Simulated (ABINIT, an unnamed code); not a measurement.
## SnS2 (Berndtite-2T): third-order response

Wanted: vibrational spectra of SnS2 (Berndtite-2T) from linear and non-linear response.

Main program and level: ABINIT 10.8.3; DFT LDA, scalar-relativistic, plane waves, HGH norm-conserving pseudopotentials.

This is a report of a sequence of runs, with most program output left out.

The database entry behind the starting cell differs from later determinations by our own check (c about 0.5 % short), so it need not match the best structure at ambient conditions.

In doubt: the program warns that the response may not be converged on this k-mesh (step 8), which bears on the force constants and all frequencies.

## Step 1: Set-up

It takes space group P-3m1 (No. 164, trigonal). The conventional cell has a = 3.635 Å, b = 3.635 Å, c = 5.691 Å, α = 90.00°, β = 90.00°, γ = 120.00°. Sn has 6 S at 2.56 Å nearest. Nearest to S lie 3 Sn at 2.56 Å. Farther neighbours and most contacts between anions are not listed.

## Step 2: Relaxation

The harmonic expansion needs vanishing forces, and a free crystal bears no stress, so cell and atoms are brought to rest. Stress is more sensitive to the basis than forces are: the last 3 Ha under the cutoff are smoothed with ecutsm, and the cutoff is raised above that of the later runs.

The starting cell comes from a relaxation made beforehand in the unnamed code (LDA, PseudoDojo NC).

Contents of relax.abi:

```
# relaxation
ionmov 2
optcell 2
dilatmx 1.08
ntime 40
tolmxf 1.0d-05
tolvrs 1.0d-14
prtwf 0
prtden 0
chksymtnons 0

# basis, mesh and filling
ecut 31.0
ecutsm 3.0
ixc 7
ngkpt 9 9 6
nshiftk 1
shiftk 0.0 0.0 0.0
istwfk *1
occopt 1
nband 8
nstep 100
diemac 9.0
prtebands 0
prtgsr 0

# cell and atoms
acell 6.868920922 6.868920922 10.75462549
rprim 
    1.0 0.0 0.0
    -0.5 0.8660254038 0.0
    0.0 0.0 1.0
ntypat 2
znucl 50 16
natom 3
typat 1 2 2
xred 
    0.0 0.0 0.0
    1/3 2/3 0.2579123292
    2/3 1/3 0.7420876708
pp_dirpath "./pseudo"
pseudos "Sn.hgh, S.hgh"
```

On the command line:

```sh
> OMP_NUM_THREADS=1 mpirun -n 4 abinit relax.abi > relax.log
```

The steps of the relaxation:

```csv
step,energy less that of the first step (eV),largest force (eV/Å),volume (Å³)
1,0.0000,0.1179,65.12
2,-0.0011,0.0799,64.94
3,-0.0020,0.0032,64.55
4,-0.0021,0.0016,64.55
5,-0.0021,0.0014,64.56
6,-0.0021,0.0025,64.55
7,-0.0021,0.0021,64.55
8,-0.0021,0.0016,64.55
9,-0.0021,0.0010,64.55
10,-0.0021,0.0000,64.55
11,-0.0021,0.0010,64.56
12,-0.0021,0.0011,64.57
13,-0.0021,0.0005,64.58
14,-0.0021,0.0001,64.58
```

```csv
"conventional cell, symmetrised",before,after,change
a (Å),3.635,3.624,-0.3 %
b (Å),3.635,3.624,-0.3 %
c (Å),5.691,5.680,-0.2 %
volume (Å³/atom),21.71,21.53,-0.8 %
```

The relaxed structure:

```xyz
3
Lattice="3.6236 0.0000 0.0000 -1.8118 3.1381 0.0000 0.0000 0.0000 5.6797" Properties=species:S:1:pos:R:3 pbc="T T T"
Sn    0.0000    0.0000    0.0000
S     0.0000    2.0921    1.4602
S     1.8118    1.0460    4.2194
```

This step gave:

* volume per atom: 21.53 Å³
* pressure: 2.69e-4 GPa

The volume changes by -0.8 % from the cell with which this run began.

## Step 3: Ground state

First-order wavefunctions inherit every error of the ground state, hence the very tight tolvrs. The mesh is shifted off Γ, since shifted meshes converge sums over the zone faster.

Contents of gs.abi:

```
# ground state
tolvrs 1.0d-16
prtden 1
prtwf 1

# basis, mesh and filling
ecut 24.0
ixc 7
ngkpt 9 9 6
nshiftk 1
shiftk 0.0 0.0 0.5
istwfk *1
occopt 1
nband 8
nstep 100
diemac 9.0
prtebands 0
prtgsr 0

# cell and atoms
acell 6.847550046 6.847550046 10.73303852
rprim 
    1.0 0.0 0.0
    -0.5 0.8660254038 0.0
    0.0 0.0 1.0
ntypat 2
znucl 50 16
natom 3
typat 1 2 2
xred 
    0.0 0.0 0.0
    1/3 2/3 0.2570999441
    2/3 1/3 0.7429000559
pp_dirpath "./pseudo"
pseudos "Sn.hgh, S.hgh"
```

On the command line:

```sh
> OMP_NUM_THREADS=1 mpirun -n 4 abinit gs.abi > gs.log
```

Read from the output:

```
pressure : -0.5817 GPa
```

The cell stands at -0.58 GPa: the relaxation ran with a smoothed and higher cutoff and on another k mesh.

## Step 4: The gap at rest

Empty bands on the ground state's density check that the gap assumed so far is there in this cell.

Contents of gap.abi:

```
# empty bands on the ground state's density
iscf -2
getden_filepath "gso_DEN"
tolwfr 1.0d-12
nbdbuf 2
prtwf 0

# basis, mesh and filling
ecut 24.0
ixc 7
ngkpt 9 9 6
nshiftk 1
shiftk 0.0 0.0 0.0
istwfk *1
occopt 1
nband 12
nstep 100
diemac 9.0
prtebands 0
prtgsr 0

# cell and atoms
acell 6.847550046 6.847550046 10.73303852
rprim 
    1.0 0.0 0.0
    -0.5 0.8660254038 0.0
    0.0 0.0 1.0
ntypat 2
znucl 50 16
natom 3
typat 1 2 2
xred 
    0.0 0.0 0.0
    1/3 2/3 0.2570999441
    2/3 1/3 0.7429000559
pp_dirpath "./pseudo"
pseudos "Sn.hgh, S.hgh"
```

On the command line:

```sh
> OMP_NUM_THREADS=1 mpirun -n 4 abinit gap.abi > gap.log
```

This step gave:

```
gap on the k-mesh : 0.9802 eV
```

In this cell the gap on the mesh is 0.98 eV, indirect (smallest direct 1.6 eV), so fixed occupations hold.

## Step 5: Zone-centre response

The derivative of the wavefunctions by k comes first, since the response to a field is built on it; then the field and the displacements that symmetry doesn't supply are solved at q = 0. By the 2n+1 theorem the first-order wavefunctions also give third derivatives: Raman tensors and the non-linear susceptibility.

It reads the wavefunctions written in step 3.

Contents of dfpt_gamma.abi:

```
ndtset 3

# common to the responses
getwfk_filepath "gso_WFK"
kptopt 2
nqpt 1
qpt 0.0 0.0 0.0
asr 0
chneut 0

# d/dk
rfelfd1 2
rfdir1 1 1 1
iscf1 -3
tolwfr1 1.0d-20

# displacements, field
rfphon2 1
rfatpol2 1 3
rfdir2 1 1 1
rfelfd2 3
getddk2 1
tolvrs2 1.0d-10
prepanl2 1
prtden2 1

# third order
optdriver3 5
getden_filepath3 "gso_DEN"
get1den3 2
get1wf3 2
getddk3 1
d3e_pert1_elfd3 1
d3e_pert1_phon3 1
d3e_pert1_atpol3 1 3
d3e_pert1_dir3 1 1 1
d3e_pert2_elfd3 1
d3e_pert2_dir3 1 1 1
d3e_pert3_elfd3 1
d3e_pert3_dir3 1 1 1
usepead3 1
tolvrs3 1.0d-10

# basis, mesh and filling
ecut 24.0
ixc 7
ngkpt 9 9 6
nshiftk 1
shiftk 0.0 0.0 0.5
istwfk *1
occopt 1
nband 8
nstep 100
diemac 9.0
prtebands 0
prtgsr 0

# cell and atoms
acell 6.847550046 6.847550046 10.73303852
rprim 
    1.0 0.0 0.0
    -0.5 0.8660254038 0.0
    0.0 0.0 1.0
ntypat 2
znucl 50 16
natom 3
typat 1 2 2
xred 
    0.0 0.0 0.0
    1/3 2/3 0.2570999441
    2/3 1/3 0.7429000559
pp_dirpath "./pseudo"
pseudos "Sn.hgh, S.hgh"
```

On the command line:

```sh
> OMP_NUM_THREADS=1 mpirun -n 4 abinit dfpt_gamma.abi > dfpt_gamma.log
```

Numbers from this step:

- miss of the charge sum rule: 0.02955 e
- largest acoustic frequency at the zone centre before the sum rule: -2.01 cm⁻¹
- highest optical zone-centre mode (no LO-TO term): 336.0 cm⁻¹
- lowest optical zone-centre mode: 201.2 cm⁻¹
- mean high-frequency dielectric constant: 8.672
- largest Born charge in size (third of the trace): 3.981 e

Born charge (rows field, columns displacement), before the sum rule (e), principal values of the symmetric part by kind of site:

```csv
atom,atoms with these values,low,middle,high,mean
Sn1,1,2.19,4.88,4.88,3.98
S2,2,-2.45,-2.45,-1.10,-2.00
```

In full for Sn1:

```
4.88 0.00 0.00
0.00 4.88 0.00
0.00 0.00 2.19
```

High-frequency dielectric tensor:

```
9.17 0.00 0.00
0.00 9.17 0.00
0.00 0.00 7.68
```

The acoustic modes at Γ come out as far as 2.0 cm⁻¹ from zero, where they should vanish, a small numerical error; the Born charges miss their sum rule by 0.030 e, which is fair.

## Step 6: Modes with the sum rule

anaddb reads the merged derivatives, imposes the acoustic sum rule and charge neutrality, and adds the LO-TO term along chosen directions.

Contents of anaddb.abi:

```
ddb_filepath "gamma_DDB"
output_file "anaddb.abo"
outdata_prefix "anaddb"
asr 1
chneut 1
enunit 2
eivec 1
nph1l 1
qph1l 0.0 0.0 0.0 1.0
dieflag 1
nph2l 3
qph2l 
    1.0 0.0 0.0 0.0
    0.0 0.0 1.0 0.0
    1.0 1.0 1.0 0.0
nlflag 1
ramansr 1
alphon 1
prtmbm 1
```

Contents of mrgddb.in:

```
gamma_DDB
merged
3
dfpt_gammao_DS2_DDB
dfpt_gammao_DS3_DDB
gso_DDB
```

On the command line:

```sh
> mrgddb < mrgddb.in > mrgddb.log
> OMP_NUM_THREADS=1 anaddb anaddb.abi > anaddb.log
```

Numbers from this step:

```yaml
mean_static_dielectric_constant: 16.12
highest_mode_moved_by_the_lo_to_term: 352.6 cm⁻¹
```

No LO-TO term; unit eigenvectors of the mass-weighted matrix, from anaddb's displacements. Modes at Γ, with each element's share of the kinetic energy:

```csv
mode,frequency (cm⁻¹),Sn %,S %
1,0.0,65,35
2,0.0,65,35
3,0.0,65,35
4,201.2,35,65
5,201.2,35,65
6,212.1,0,100
7,212.1,0,100
8,307.9,0,100
9,336.0,35,65
```

Displacements in mode 4 (201.2 cm⁻¹), the largest set to 1:
```
Sn1  0.00  0.54  0.00
S2   0.00 -1.00  0.00
S3   0.00 -1.00  0.00
```

Displacements in mode 8 (307.9 cm⁻¹), the largest set to 1:
```
Sn1  0.00  0.00  0.00
S2   0.00  0.00  1.00
S3   0.00  0.00 -1.00
```

From anaddb's Raman susceptibilities, degenerate modes summed; transverse modes, the longitudinal lines of polar modes are not listed. Raman lines, with heights relative to the strongest:

```csv
position (cm⁻¹),lines merged,"Raman activity (Å⁴/amu), powder, relative"
201,2,0.0
212,2,1.5
308,1,100
336,1,0.0
```

Static dielectric tensor (ions relaxed, fixed cell):

```
19.95  0.00  0.00
 0.00 19.95  0.00
 0.00  0.00  8.46
```

The rule moves no optical mode by more than 0.1 cm⁻¹.

## Step 7: Sum rules set otherwise (asr 0)

Without the rule the raw error of the acoustic modes shows.

Edit anaddb.abi of step 6 so:

```diff
@@ -3,4 +3,4 @@
 outdata_prefix "anaddb"
-asr 1
-chneut 1
+asr 0
+chneut 0
 enunit 2
```

mrgddb.in is that of step 6.

Numbers from this step:

```yaml
mean_static_dielectric_constant: 16.15
```

Zone-centre frequencies as printed; negative means imaginary. Modes:

```csv
mode,frequency (cm⁻¹)
1,-2.01
2,-0.98
3,-0.98
4,201.2
5,201.2
6,212.1
7,212.1
8,307.9
9,336
```

## Step 8: Cross-check with the unnamed code

The same cell goes through another code, with its own cutoff. The potentials differ. Its k mesh is centred on Γ.

This step: DFT LDA, scalar-relativistic, plane waves, PseudoDojo norm-conserving pseudopotentials (unnamed code).

Contents of input.yaml:

```yaml
crystal:
  lattice:
    - [3.6235674348, 0.0, 0.0]
    - [-1.8117837174, 3.1381014509, 0.0]
    - [0.0, 0.0, 5.6796793896]
  atoms:
    - { symbol: Sn, position: [0.0, 0.0, 0.0] }
    - { symbol: S, position: [0.3333333333, 0.6666666667, 0.2570999441] }
    - { symbol: S, position: [0.6666666667, 0.3333333333, 0.7429000559] }
kpoints:
  mp_grid: { grid: [9, 9, 6] }
hamiltonian:
  xc: lda
  pseudopotentials: { kind: nc, accuracy: standard }
scf:
  occupations: { method: fixed }
output:
  eigenvalues: true
phonons:
  method: dfpt
  dielectric: true
  rigid_motions: translations
  raman: true
```

On the command line:

```sh
> dft run input.yaml --threads 4 --pin off --max-ram 16384MiB --backend cpu --events-out ev --progress --plain --runs-dir out
```

Elapsed: 6.4 min, on 4 threads; peak memory 3.4 GiB; 25 min of CPU time.

This step gave:

- gap on the k-mesh: 1.026 eV
- sum-rule residual before enforcement: 1.75e-4 eV/Å²
- miss of the charge sum rule: 6.02e-4 e
- estimated error of the dielectric tensor: 0.02747
- estimated error of the Born charges: 0.01710 e
- highest optical zone-centre mode (no LO-TO term): 339.9 cm⁻¹
- lowest optical zone-centre mode: 211.6 cm⁻¹
- mean high-frequency dielectric constant: 8.881
- largest Born charge in size (third of the trace): 3.998 e
- mean static dielectric constant: 15.80
- highest mode moved by the LO-TO term: 354.6 cm⁻¹

Transverse modes. Lines of the infrared spectrum (strongest = 100):

```csv
position (cm⁻¹),label,"IR intensity ((D/Å)²/amu), degenerate modes summed, relative"
212,Eu,100
217,Eg,0.0
312,A1g,0.0
340,A2u,8.9
```

Activity x (w_L - w)^4 (n + 1)/w, 532 nm, 300 K. Lines of the Raman spectrum (strongest = 100):

```csv
position (cm⁻¹),label,"Stokes intensity, strongest 100"
212,Eu,0.0
217,Eg,1.7
312,A1g,100
340,A2u,0.0
```

The log warns that the force constants on this k mesh are to be taken as unconverged.

## Step 9: The two compared: ABINIT HGH and the unnamed code, PseudoDojo

Worked out from the results:

| Quantity | Value |
| --- | --- |
| root-mean-square difference | 6.97 cm⁻¹ |
| largest difference | 10.32 cm⁻¹ |

Frequencies side by side, by row:

```csv
q (reciprocal lattice),mode,ABINIT HGH (cm⁻¹),"unnamed code, PseudoDojo (cm⁻¹)"
0 0 0,1,0,0
0 0 0,2,0,0
0 0 0,3,0,0
0 0 0,4,201.2,211.6
0 0 0,5,201.2,211.6
0 0 0,6,212.1,217
0 0 0,7,212.1,217
0 0 0,8,307.9,311.9
0 0 0,9,336,339.9
```

The two runs side by side. Further quantities:

```csv
quantity,ABINIT HGH,"unnamed code, PseudoDojo"
mean ε∞,8.672,8.881
"largest Born charge in size (e; the first before, the second after the charge sum rule)",3.981,3.998
summed Raman activity (Å⁴/amu),4349,4983
```

At the zone centre the largest difference (acoustic modes at Γ apart) is 3 % of the highest mode, but 5 % of the mode at 201 cm⁻¹ on which it sits; the summed Raman activity differs by 13 %.

## Step 10: Outcome

```yaml
space_group_after_relaxation: P-3m1
volume_per_atom: 21.5 Å³
highest_optical_zone_centre_mode_no_lo_to_term: 336.0 cm⁻¹
lowest_optical_zone_centre_mode: 201.2 cm⁻¹
highest_mode_moved_by_the_lo_to_term: 352.6 cm⁻¹
mean_high_frequency_dielectric_constant: 8.67
largest_born_charge_in_size_third_of_the_trace: 3.98 e
mean_static_dielectric_constant: 16.1
imaginary_optical_modes_at_the_zone_centre_no_q_mesh_in_this_session: none
largest_difference_from_dft_pseudodojo: 10.3 cm⁻¹
```

In words: The largest Raman activity of SnS2 (Berndtite-2T) lies at 308 cm⁻¹. At the LDA level the optical modes of SnS2 (Berndtite-2T) at the zone centre (no LO-TO term) run from 201 to 336 cm⁻¹. The base run prints -0.58 GPa, mostly the error of a finite basis; the relaxation, with a smoothed and higher cutoff, had brought the cell to rest. Along the directions run, the highest mode that the macroscopic field moves lies at 353 cm⁻¹. Lattice motion raises the mean dielectric constant from 8.672 to 16.12. The Raman intensities rest on static tensors of the transverse modes; green light lies near or above this gap, where resonance changes them. ABINIT HGH and the unnamed code, PseudoDojo differ by 7.0 cm⁻¹ in the root mean square and by 10.3 cm⁻¹ at most, 3.1 % of the highest mode compared (acoustic modes at Γ left out); the two use different potentials, and the cell was not relaxed for the second set. These are harmonic frequencies at zero temperature: anharmonic shifts and linewidths and thermal expansion are left out. The HGH files keep few electrons and have no core correction, which is cheap but rough for Sn. The unnamed code's log warns that force constants on this k mesh are to be taken as unconverged.

[Host names and launcher messages were left out of these logs when they were recorded.]

[Logs are printed without paths, hosts, clocks, repeated set-up lines and the standing remarks that a program may print on its own settings, such as how far it seeks lower states.]

[Hosts, paths, dates, database ids (printed as entryN), source tags and the programs' standing remarks are cut or masked in the printed files.]
